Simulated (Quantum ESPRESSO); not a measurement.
Records of electronic-structure calculations.

GaSb (F-43m): zone-centre phonons. The structure is cubic, space group F-43m (No. 216). Conventional cell: a = 6.046 Å, b = 6.046 Å, c = 6.046 Å, α = 90.00°, β = 90.00°, γ = 90.00°. Nearest to Ga lie 4 Sb at 2.62 Å. Nearest to Sb lie 4 Ga at 2.62 Å. Farther neighbours are not listed. The calculation used DFT LDA, scalar-relativistic, plane waves, PseudoDojo norm-conserving pseudopotentials in Quantum ESPRESSO 7.5, with cutoff 84 Ry, 10×10×10 k-mesh, Marzari-Vanderbilt occupations, smearing width 0.02 Ry, response threshold 1.00e-18, q point (0, 0, 0) in one of its runs. The space group after relaxation is F-43m and the volume per atom is 27.6 Å³. The gap on the k-mesh is 0.0779 eV and the highest optical zone-centre mode (no LO-TO term) is 221.7 cm⁻¹. The imaginary optical modes at the zone centre (no q mesh in this session) are none. At the LDA level the optical modes of GaSb (F-43m) at the zone centre lie at 222 cm⁻¹. Left out of this account: PBE with PseudoDojo NC, since it is gradient-corrected and no frozen-mode check or second program bears its response out; PBEsol with PseudoDojo NC, since it is gradient-corrected and no frozen-mode check or second program bears its response out. What is said of the levels holds for those shown. The database entry behind the starting cell differs from later determinations by our own check (about 0.4 % long). These are harmonic frequencies at zero temperature: anharmonic shifts and linewidths and thermal expansion are left out. Spin-orbit coupling is left out, which can matter for the heavy elements here.

Measured cost of this study's runs, whether or not they are used above (LDA, GaSb, 2 atoms), on shared hosts:

| program | run | k-mesh | cutoff | hardware | wall time |
| --- | --- | --- | --- | --- | --- |
| Quantum ESPRESSO's pw.x | SCF | 6×6×6 | 84 Ry | 4 MPI ranks of Intel Xeon 6975P-C (Granite Rapids) | 3.9 s |
| Quantum ESPRESSO's pw.x | cell relaxation | 10×10×10 | 101 Ry | 4 MPI ranks of Intel Xeon 6975P-C (Granite Rapids) | 77 s |
| Quantum ESPRESSO's pw.x | SCF | 10×10×10 | 84 Ry | 4 MPI ranks of Intel Xeon 6975P-C (Granite Rapids) | 11 s |
| Quantum ESPRESSO's ph.x | phonons by linear response | 10×10×10 | 84 Ry | 4 MPI ranks of Intel Xeon 6975P-C (Granite Rapids) | 3.4 min |
| Quantum ESPRESSO's dynmat.x | zone-centre modes, IR and Raman | 10×10×10 | 84 Ry | 1 thread of Intel Xeon 6975P-C (Granite Rapids) | 0.67 s |

Each time is that of one step. Some steps read the files of earlier runs, which need not all be listed here.

[Hosts, paths, dates, database ids (printed as entryN), source tags and the programs' standing remarks are cut or masked in the printed files.]
